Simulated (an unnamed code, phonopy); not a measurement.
# Calculated records

```
BeSe (F-43m): thermal expansion under pressure
1.0
     0.00000    2.55774    2.55774
     2.55774    0.00000    2.55774
     2.55774    2.55774    0.00000
Be Se
1 1
Direct
  0.00000 0.00000 0.00000
  0.25000 0.25000 0.25000
# method: DFT RPBE, scalar-relativistic, plane waves, PAW
# program: the unnamed code and phonopy 4.10.0
# settings of one run: cutoff 487.2 eV, 8×8×8 k-mesh, fixed occupations, highest temperature 800 K, 4×4×4 q-mesh
# cost: 9 runs, 9.1 min in all on 4 threads of Intel Xeon Platinum 8488C (Sapphire Rapids), shared host (the runs of this entry)
# notes: The database entry behind the starting cell differs from later determinations by our own check (about 1.3 % short). The program’s warnings: phonon interpolation lacks quadrupole term and thermal expansion settings.
# settings of these figures: RPBE, 487.2 eV, k 8×8×8, q 4×4×4, 5 GPa
# volume expansion coefficient at 298 K: 18.29 1e-6/K
# C_P at 298 K: 19.63 J/mol-atom/K
# entropy at 298 K: 21.31 J/mol-atom/K
# isothermal bulk modulus at 298 K: 86.51 GPa
# Grüneisen parameter at 298 K: 0.8250
# volume at 298 K: 16.91 Å³/atom
# principal linear expansion coefficients at 298 K: 6.098, 6.098, 6.098 1e-6/K
```

[Logs are printed without paths, hosts, clocks, repeated set-up lines and the standing remarks that a program may print on its own settings, such as how far it seeks lower states.]

[Hosts, paths, dates, database ids (printed as entryN), source tags and the programs' standing remarks are cut or masked in the printed files.]

[A step with changed settings may run another functional than the one named; its input shows which.]
